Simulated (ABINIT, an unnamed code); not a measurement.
# A GW run on NaHO (Cmcm) in ABINIT, with inputs changed

What do changed inputs do to GW on NaHO (Cmcm)?

Calculated with ABINIT 10.8.3; LDA and many-body steps on it, plane waves.

## (1) The structure

It takes space group Cmcm (No. 63, orthorhombic). The conventional cell has a = 3.369 Å, b = 10.903 Å, c = 3.353 Å, α = 90.00°, β = 90.00°, γ = 90.00°. Na has 5 O at 2.28 to 2.40 Å nearest. H has 1 O at 0.97 Å nearest. Nearest to O lie 1 H at 0.97 Å and 5 Na at 2.28 to 2.40 Å. Farther neighbours and most contacts between anions are not listed.

The cell and positions are those that the Materials Project relaxed with its own functionals (PBE, PBE+U or r2SCAN), kept fixed.

## (2) Screening, 4×4×4 mesh, 90 bands, screening to 141.5 eV

This step: ABINIT 10.8.3; RPA screening on LDA, plane waves, norm-conserving pseudopotentials.

The RPA dielectric matrix is built and inverted for each q.

run.abi reads:

```
acell 3*1.0 Angstrom
rprim 
  1.684293693600 -5.451258420600 0.000000000000
  1.684293693600 5.451258420600 0.000000000000
  0.000000000000 0.000000000000 3.353144600000
ntypat 3
znucl 11 1 8
natom 6
typat 1 1 2 2 3 3
xred 
  0.339311000000 0.660689000000 0.250000000000
  0.660689000000 0.339311000000 0.750000000000
  0.041956340000 0.958043660000 0.250000000000
  0.958043660000 0.041956340000 0.750000000000
  0.869525650000 0.130474350000 0.750000000000
  0.130474350000 0.869525650000 0.250000000000
pp_dirpath "pseudos"
pseudos "Na.upf, H.upf, O.upf"
ecut 38
ngkpt 4 4 4
nshiftk 1
shiftk 0 0 0
kptopt 1
chksymbreak 0
istwfk *1
occopt 1
irdwfk 1
optdriver 3
nband 90
ecuteps 5.2
inclvkb 2
awtr 1
symchi 1
indata_prefix "in"
outdata_prefix "out"
tmpdata_prefix "tmp"
fftgw 31
```

Run with:

```bash
$ OMP_NUM_THREADS=1 mpirun -n 8 abinit run.abi > log
```

Log:

```text
.Version 10.8.3 of ABINIT. v10.8.2 released Aug 2026.

 Symmetries : space group Cm c m (# 63); Bravais oC (1-face-center ortho.)
[... echo of the input left out ...]
== DATASET  1 ==================================================================
-   mpi_nproc: 8, omp_nthreads: 1 (-1 if OMP is not activated)

--- !DatasetInfo
iteration_state: {dtset: 1, }
dimensions: {natom: 6, nkpt: 21, mband: 90, nsppol: 1, nspinor: 1, nspden: 1, mpw: 4672, }
cutoff_energies: {ecut:  38.0, pawecutdg:  -1.0, }
electrons: {nelect:   3.20000000E+01, charge:   0.00000000E+00, occopt:   1.00000000E+00, tsmear:   1.00000000E-02, }

 SCREENING: Calculation of the susceptibility and dielectric matrices

 Based on a program developped by R.W. Godby, V. Olevano, G. Onida, and L. Reining.
 Incorporated in ABINIT by V. Olevano, G.-M. Rignanese, and M. Torrent.
.Using double precision arithmetic ; gwpc =  8

[... cell and pseudopotentials left out ...]
--------------------------------------------------------------------------------

 ==== K-mesh for the wavefunctions ====
 Number of points in the irreducible wedge :    21
[... list of points left out ...]
 Together with  8 symmetry operations and time-reversal symmetry
 yields    64 points in the full Brillouin Zone.

 ==== Q-mesh for the screening function ====
 Number of points in the irreducible wedge :    21
[... list of points left out ...]
 Together with  8 symmetry operations and time-reversal symmetry
 yields    64 points in the full Brillouin Zone.

 setmesh: FFT mesh size selected  =    36x   36x   36
          total number of points  =        46656

 vcoul_init : cutoff-mode = AUXILIARY_FUNCTION
 q-points for optical limit:   1
     1)      0.000010    0.000020    0.000030

- screening: taking advantage of time-reversal symmetry
- Maximum band index for partially occupied states nbvw = 16
- Remaining bands to be divided among processors   nbcw = 74
- Number of bands treated by each node ~9

 Number of electrons calculated from density =   32.0000; Expected =   32.0000
 average of density, n =  0.077012
 r_s =    1.4581
 omega_plasma =   26.7691 [eV]

 calculating chi0 at frequencies [eV] :
  1    0.000000E+00    0.000000E+00
  2    0.000000E+00    2.676911E+01

--------------------------------------------------------------------------------
  q-point number  1        q = ( 0.000000, 0.000000, 0.000000) [r.l.u.]
--------------------------------------------------------------------------------
[... chi0 elements left out ...]
 For q-point:  0.000010 0.000020 0.000030
  dielectric constant =   2.4495
  dielectric constant without local fields =   2.6193

  Average fulfillment of the sum rule on Im[epsilon] for q-point    1 :     47.31  [%]
[... wings left out ...]
  q-point number  2        q = ( 0.250000, 0.000000, 0.000000) [r.l.u.]
--------------------------------------------------------------------------------
[... chi0 elements left out ...]
  Average fulfillment of the sum rule on Im[epsilon] for q-point    2 :     55.35  [%]

 [... 19 further q-points ...]
```

Wall time 44 s (8 MPI ranks of AMD EPYC 9R45, shared host); peak memory 4.1 GiB.

This step gave:

* ε∞ with local fields, on this mesh, along the program's q direction: 2.450
* the same without local fields: 2.619
* plasma frequency: 26.77 eV
* plane waves in the screening matrix: 243

Local fields lower ε∞ by 6 %. On a Γ-centred mesh this coarse the value itself is usually too large, while a short band sum pulls it down.

## (3) Base

The self-energy is evaluated for the states that the input lists, and the levels follow from it, in one-shot runs by the linearised quasiparticle equation.

This step: G0W0 on LDA, plane waves, norm-conserving pseudopotentials.

run.abi, as its differences from that of step 2:

```diff
@@ -27,8 +27,15 @@
 irdwfk 1
-optdriver 3
+optdriver 4
 nband 90
+gwcalctyp 0
+ecutsigx 38
+symsigma 1
+nkptgw 1
+kptgw 
+  0.0000000000 0.0000000000 0.0000000000
+bdgw 
+  15 18
 ecuteps 5.2
-inclvkb 2
-awtr 1
-symchi 1
+irdscr 1
+ppmodel 1
 indata_prefix "in"
```

Log:

```text
.Version 10.8.3 of ABINIT. v10.8.2 released Aug 2026.

 Symmetries : space group Cm c m (# 63); Bravais oC (1-face-center ortho.)
[... echo of the input left out ...]
== DATASET  1 ==================================================================
-   mpi_nproc: 8, omp_nthreads: 1 (-1 if OMP is not activated)

--- !DatasetInfo
iteration_state: {dtset: 1, }
dimensions: {natom: 6, nkpt: 21, mband: 90, nsppol: 1, nspinor: 1, nspden: 1, mpw: 4672, }
cutoff_energies: {ecut:  38.0, pawecutdg:  -1.0, }
electrons: {nelect:   3.20000000E+01, charge:   0.00000000E+00, occopt:   1.00000000E+00, tsmear:   1.00000000E-02, }

 SIGMA: Calculation of the GW corrections

 Based on a program developped by R.W. Godby, V. Olevano, G. Onida, and L. Reining.
 Incorporated in ABINIT by V. Olevano, G.-M. Rignanese, and M. Torrent.
.Using double precision arithmetic ; gwpc =  8

[... cell and pseudopotentials left out ...]
--------------------------------------------------------------------------------

 ==== K-mesh for the wavefunctions ====
 Number of points in the irreducible wedge :    21
[... list of points left out ...]
 Together with  8 symmetry operations and time-reversal symmetry
 yields    64 points in the full Brillouin Zone.

 ==== Q-mesh for screening function ====
 Number of points in the irreducible wedge :    21
[... list of points left out ...]
 Together with  8 symmetry operations and time-reversal symmetry
 yields    64 points in the full Brillouin Zone.

 vcoul_init : cutoff-mode = AUXILIARY_FUNCTION
 q-points for optical limit:   1
     1)      0.000010    0.000020    0.000030
 setmesh: FFT mesh size selected  =    36x   36x   36
          total number of points  =        46656

 Number of electrons calculated from density =   32.0000; Expected =   32.0000
 average of density, n =  0.077012
 r_s =    1.4581
 omega_plasma =   26.7691 [eV]

 === KS Band Gaps ===
  >>>> For spin  1
   Minimum direct gap =   2.9007 [eV], located at k-point      :   0.0000  0.0000  0.0000
   Fundamental gap    =   2.9007 [eV], Top of valence bands at :   0.0000  0.0000  0.0000
                                       Bottom of conduction at :   0.0000  0.0000  0.0000
 SIGMA fundamental parameters:
 PLASMON POLE MODEL  1
 number of plane-waves for SigmaX                 4649
 number of plane-waves for SigmaC and W            243
 number of plane-waves for wavefunctions          4649
 number of bands                                    90
 number of independent spin polarizations            1
 number of spinorial components                      1
 number of k-points in IBZ                          21
 number of q-points in IBZ                          21
 number of symmetry operations                       8
 number of k-points in BZ                           64
 number of q-points in BZ                           64
 number of frequencies for dSigma/dE                 9
 frequency step for dSigma/dE [eV]                0.25
 number of omega for Sigma on real axis              0
 max omega for Sigma on real axis  [eV]           0.00
 zcut for avoiding poles [eV]                     0.10

 EPSILON^-1 parameters (SCR file):
 dimension of the eps^-1 matrix on file            243
 dimension of the eps^-1 matrix used               243
 number of plane-waves for wavefunctions          4649
 number of bands                                    90
 number of q-points in IBZ                          21
 number of frequencies                               2
 number of real frequencies                          1
 number of imag frequencies                          1

 matrix elements of self-energy operator (all in [eV])

 Perturbative Calculation

--- !SelfEnergy_ee
iteration_state: {dtset: 1, }
kpoint     : [   0.000,    0.000,    0.000, ]
spin       : 1
KS_gap     :    2.901
QP_gap     :    5.848
Delta_QP_KS:    2.947
data: !SigmaeeData |
     Band     E0 <VxcDFT>   SigX SigC(E0)      Z dSigC/dE  Sig(E)    E-E0       E
       15  -0.572 -18.965 -25.232   4.320   0.789  -0.267 -20.502  -1.537  -2.109
       16  -0.368 -19.236 -25.341   4.272   0.789  -0.267 -20.683  -1.447  -1.815
       17   2.532 -10.210  -5.699  -2.775   0.864  -0.157  -8.710   1.500   4.032
       18   8.191  -9.728  -4.407  -3.199   0.868  -0.152  -7.885   1.842  10.034

== END DATASET(S) ==============================================================
================================================================================

 -outvars: echo values of variables after computation  --------
           etotal      0.0000000000E+00
            nband          90
             nkpt          21
          spgroup          63
 [... the other variables as echoed above ...]

 Calculation completed.
```

Wall time 4.2 s (8 MPI ranks); peak memory 2.2 GiB; 32 s of CPU time.

This step gave:

```
G0W0 gap on the points computed              : 5.847 eV
starting gap on the mesh                     : 2.901 eV
k of the valence top                         : 0, 0, 0
k of the conduction bottom                   : 0, 0, 0
Z at the valence top                         : 0.789
Z at the conduction bottom                   : 0.864
least direct G0W0 gap on the computed points : 5.847 eV
```

The gap on the mesh goes from 2.90 eV to 5.85 eV, a correction of +2.95 eV.

## (4) Exchange cutoff

run.abi, as its differences from that of step 3:

```diff
@@ -30,3 +30,3 @@
 gwcalctyp 0
-ecutsigx 38
+ecutsigx 11.4
 symsigma 1
```

Log:

```text
.Version 10.8.3 of ABINIT. v10.8.2 released Aug 2026.

 Symmetries : space group Cm c m (# 63); Bravais oC (1-face-center ortho.)
[... echo of the input left out ...]
== DATASET  1 ==================================================================
-   mpi_nproc: 8, omp_nthreads: 1 (-1 if OMP is not activated)

--- !DatasetInfo
iteration_state: {dtset: 1, }
dimensions: {natom: 6, nkpt: 21, mband: 90, nsppol: 1, nspinor: 1, nspden: 1, mpw: 4672, }
cutoff_energies: {ecut:  38.0, pawecutdg:  -1.0, }
electrons: {nelect:   3.20000000E+01, charge:   0.00000000E+00, occopt:   1.00000000E+00, tsmear:   1.00000000E-02, }

 SIGMA: Calculation of the GW corrections

 Based on a program developped by R.W. Godby, V. Olevano, G. Onida, and L. Reining.
 Incorporated in ABINIT by V. Olevano, G.-M. Rignanese, and M. Torrent.
.Using double precision arithmetic ; gwpc =  8

[... cell and pseudopotentials left out ...]
--------------------------------------------------------------------------------

 ==== K-mesh for the wavefunctions ====
 Number of points in the irreducible wedge :    21
[... list of points left out ...]
 Together with  8 symmetry operations and time-reversal symmetry
 yields    64 points in the full Brillouin Zone.

 ==== Q-mesh for screening function ====
 Number of points in the irreducible wedge :    21
[... list of points left out ...]
 Together with  8 symmetry operations and time-reversal symmetry
 yields    64 points in the full Brillouin Zone.

 vcoul_init : cutoff-mode = AUXILIARY_FUNCTION
 q-points for optical limit:   1
     1)      0.000010    0.000020    0.000030
 setmesh: FFT mesh size selected  =    36x   36x   36
          total number of points  =        46656

 Number of electrons calculated from density =   32.0000; Expected =   32.0000
[...]
number of k-points in IBZ                          21
 number of q-points in IBZ                          21
 number of symmetry operations                       8
 number of k-points in BZ                           64
 number of q-points in BZ                           64
 number of frequencies for dSigma/dE                 9
 frequency step for dSigma/dE [eV]                0.25
 number of omega for Sigma on real axis              0
 max omega for Sigma on real axis  [eV]           0.00
 zcut for avoiding poles [eV]                     0.10

 EPSILON^-1 parameters (SCR file):
 dimension of the eps^-1 matrix on file            243
 dimension of the eps^-1 matrix used               243
 number of plane-waves for wavefunctions          4649
 number of bands                                    90
 number of q-points in IBZ                          21
 number of frequencies                               2
 number of real frequencies                          1
 number of imag frequencies                          1

 matrix elements of self-energy operator (all in [eV])

 Perturbative Calculation

--- !SelfEnergy_ee
iteration_state: {dtset: 1, }
kpoint     : [   0.000,    0.000,    0.000, ]
spin       : 1
KS_gap     :    2.901
QP_gap     :    5.677
Delta_QP_KS:    2.776
data: !SigmaeeData |
     Band     E0 <VxcDFT>   SigX SigC(E0)      Z dSigC/dE  Sig(E)    E-E0       E
       15  -0.572 -18.965 -24.866   4.320   0.789  -0.267 -20.213  -1.248  -1.820
       16  -0.368 -19.236 -24.982   4.272   0.789  -0.267 -20.400  -1.164  -1.532
       17   2.532 -10.210  -5.569  -2.775   0.864  -0.157  -8.597   1.613   4.145
       18   8.191  -9.728  -4.237  -3.199   0.868  -0.152  -7.738   1.990  10.181

== END DATASET(S) ==============================================================
================================================================================

 -outvars: echo values of variables after computation  --------
           etotal      0.0000000000E+00
            nband          90
             nkpt          21
          spgroup          63
 [... the other variables as echoed above ...]

 Calculation completed.
```

It took 4.3 s on 8 MPI ranks; peak memory 2.2 GiB; 32 s of CPU time.

Numbers from this step:

```
G0W0 gap on the points computed              : 5.677 eV
starting gap on the mesh                     : 2.901 eV
k of the valence top                         : 0, 0, 0
k of the conduction bottom                   : 0, 0, 0
Z at the valence top                         : 0.789
Z at the conduction bottom                   : 0.864
least direct G0W0 gap on the computed points : 5.677 eV
```

## (5) Point off the mesh

run.abi, as its differences from that of step 4:

```diff
@@ -30,3 +30,3 @@
 gwcalctyp 0
-ecutsigx 11.4
+ecutsigx 38
 symsigma 1
@@ -34,5 +34,5 @@
 kptgw 
-  0.0000000000 0.0000000000 0.0000000000
+  0.137 0.291 0
 bdgw 
-  15 18
+  16 17
 ecuteps 5.2
```

Log:

```text
.Version 10.8.3 of ABINIT. v10.8.2 released Aug 2026.

 Symmetries : space group Cm c m (# 63); Bravais oC (1-face-center ortho.)
================================================================================
 Values of the parameters that define the memory need of the present run
     intxc =       0    ionmov =       0      iscf =       7    lmnmax =       5
     lnmax =       5     mgfft =      60  mpssoang =       3    mqgrid =    3001
     natom =       6  nloc_mem =       1    nspden =       1   nspinor =       1
    nsppol =       1      nsym =       8    n1xccc =    2501    ntypat =       3
    occopt =       1   xclevel =       1
-    mband =          90        mffmem =           1         mkmem =           3
       mpw =        4672          nfft =      129600          nkpt =          21
================================================================================
  Rough estimation (10% accuracy) of disk space for files :
================================================================================

--------------------------------------------------------------------------------
------------- Echo of variables that govern the present computation ------------
--------------------------------------------------------------------------------
 -outvars: echo values of preprocessed input variables --------
            acell      1.8897261259E+00  1.8897261259E+00  1.8897261259E+00 Bohr

             bdgw          16      17
      chksymbreak           0
             ecut      3.80000000E+01 Hartree
          ecuteps      5.20000000E+00 Hartree
         ecutsigx      3.80000000E+01 Hartree
          ecutwfn      3.80000000E+01 Hartree
-          fftalg         312
            fftgw          31
           irdscr           1
           irdwfk           1

[...]
- H Generated using ONCVPSP code by D. R. Hamann
-  1.00000   1.00000  180309                  znucl, zion, pspdat
12 -1012 1 -1 1180                            pspcod,pspxc,lmax,lloc,mmax
     nproj     2     1     0
  pspatm : epsatm=    0.35439867
         --- l  ekb(1:nproj) -->
[...]
1   -0.275071
 pspatm: atomic psp has been read  and splines computed

- O Generated using ONCVPSP code by D. R. Hamann
-  8.00000   6.00000  201201                  znucl, zion, pspdat
12 -1012 2 -1 926                             pspcod,pspxc,lmax,lloc,mmax
     nproj     2     2     1
  pspatm : epsatm=    6.27558587
         --- l  ekb(1:nproj) -->
             0    6.026028    0.816167
             1   -4.798959   -1.172522
             2   -1.033686
 pspatm: atomic psp has been read  and splines computed

   1.02423282E+03                                ecore*ucvol(ha*bohr**3)
--------------------------------------------------------------------------------

 ==== K-mesh for the wavefunctions ====
 Number of points in the irreducible wedge :    21
 Reduced coordinates and weights :

     1)     0.00000000E+00  0.00000000E+00  0.00000000E+00       0.01563
     2)     2.50000000E-01  0.00000000E+00  0.00000000E+00       0.06250
     3)     5.00000000E-01  0.00000000E+00  0.00000000E+00       0.03125
[...]
20)    -2.50000000E-01  2.50000000E-01  5.00000000E-01       0.03125
    21)     5.00000000E-01  5.00000000E-01  5.00000000E-01       0.01563

 Together with  8 symmetry operations and time-reversal symmetry
 yields    64 points in the full Brillouin Zone.

--- !ERROR
message: |
    k-point [ 1.3700E-01,  2.9100E-01,  0.0000E+00]  not in the list of k points treated in the preparatory SCF run.
     Change kptgw, or shiftk of previous run.

--- !ERROR
message: |
    k-point [ 1.3700E-01,  2.9100E-01,  0.0000E+00]  not in the list of k points treated in the preparatory SCF run.
     Change kptgw, or shiftk of previous run.

--- from the log ---
k-point [ 1.3700E-01,  2.9100E-01,  0.0000E+00]  not in the list of k points treated in the preparatory SCF run.
     Change kptgw, or shiftk of previous run.
```

It took 1.5 s on 8 MPI ranks; peak memory 0.06 GiB.

The run stopped with an error after 1.5 s.

The program's words: k-point [ 1.3700E-01,  2.9100E-01,  0.0000E+00]  not in the list of k points treated in the preparatory SCF run. Change kptgw, or shiftk of previous run.

The fault put into this input: point off the mesh.

## (6) The runs together

Times are wall times on 8 MPI ranks of AMD EPYC 9R45, shared host, good to a factor of about two. A run's time includes the screening step that it read.

| run | mesh | bands | screening cutoff (eV) | DFT gap (eV) | gap on the mesh (eV) | direct (eV) | ε∞ used | time |
| --- | --- | --- | --- | --- | --- | --- | --- | --- |
| base | 4×4×4 | 90 | 141.5 | 2.901 | 5.847 | 5.847 | 2.45 | 48 s |
| exchange cutoff | 4×4×4 | 90 | 141.5 | 2.901 | 5.677 | 5.677 | 2.45 | 48 s |

## (7) Results

| Item | Value |
| --- | --- |
| base | 5.847 eV |
| exchange cutoff | 5.677 eV |
| known limits | not at the basis limit; coarse k mesh |

**Reading.** Exchange cutoff: −0.170 eV against base (keys changed: ecutsigx). Bands and cutoff are finite, so the gap is not at the basis limit. The miss can reach some tenths of an eV and take either sign; the mesh is an error of its own. In the G0W0 runs levels were corrected at 1 k point alone, so a gap called «on the mesh» is the least over those, and an edge elsewhere would be missed. The 4×4×4 mesh is coarse for this cell, which bears on the long-range parts of exchange and screening.

[Paths, hosts, dates, memory and timing lines, banners, echoed tables and standing remarks are left out of the program output.]

[Logs are printed without paths, hosts, clocks, repeated set-up lines and the standing remarks that a program may print on its own settings, such as how far it seeks lower states.]

[Runs of the session that timed out or met a known fault of the program may be left out.]

[Hosts, paths, dates, database ids (printed as entryN), source tags and the programs' standing remarks are cut or masked in the printed files.]

[G0W0 gaps are taken among the corrected bands and points alone; a level outside them can change the order at an edge.]

[Where the unnamed code stands beside ABINIT at settings called matched, ABINIT's density can come from a denser mesh and the files from another edition; pairs whose starting gaps differed by over 0.03 eV were left out, so agreement reads better than it is.]
